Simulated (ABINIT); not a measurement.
Planning a run of ABINIT 10.8.3 on Ca2Sn (Fm-3m). The input:

```
acell 3*1.0 Angstrom
rprim 
  0.000000000000 3.780530860000 3.780530860000
  3.780530860000 0.000000000000 3.780530860000
  3.780530860000 3.780530860000 0.000000000000
ntypat 2
znucl 20 50
natom 3
typat 1 1 2
xred 
  0.750000000000 0.750000000000 0.750000000000
  0.250000000000 0.250000000000 0.250000000000
  0.000000000000 0.000000000000 0.000000000000
pp_dirpath "pseudos"
pseudos "Ca.upf, Sn.upf"
ecut 32
ngkpt 2 2 2
nshiftk 1
shiftk 0 0 0
kptopt 1
chksymbreak 0
istwfk *1
occopt 1
irdwfk 1
optdriver 4
nband 88
gwcalctyp 10
ecutsigx 32
symsigma 1
nkptgw 3
kptgw 
  0.0000000000 0.0000000000 0.0000000000
  0.5000000000 0.0000000000 0.0000000000
  0.5000000000 0.5000000000 0.0000000000
bdgw 
  14 26
  14 26
  14 26
ecuteps 3.9
irdscr 1
ppmodel 1
indata_prefix "in"
outdata_prefix "out"
tmpdata_prefix "tmp"
```

```sh
OMP_NUM_THREADS=1 mpirun -n 4 abinit run.abi > log
```

Question: Estimate wall time and host memory on 4 MPI ranks of Arm Neoverse V2, shared host.

It took 15 s; on shared hardware allow 7.5 s to 30 s. Peak host memory was 1.2 GiB.

[Paths, hosts, dates, memory and timing lines, banners, echoed tables and standing remarks are left out of the program output.]

[Logs are printed without paths, hosts, clocks, repeated set-up lines and the standing remarks that a program may print on its own settings, such as how far it seeks lower states.]

[Runs of the session that timed out or met a known fault of the program may be left out.]

[Hosts, paths, dates, database ids (printed as entryN), source tags and the programs' standing remarks are cut or masked in the printed files.]

[G0W0 gaps are taken among the corrected bands and points alone; a level outside them can change the order at an edge.]

[Where the unnamed code stands beside ABINIT at settings called matched, ABINIT's density can come from a denser mesh and the files from another edition; pairs whose starting gaps differed by over 0.03 eV were left out, so agreement reads better than it is.]
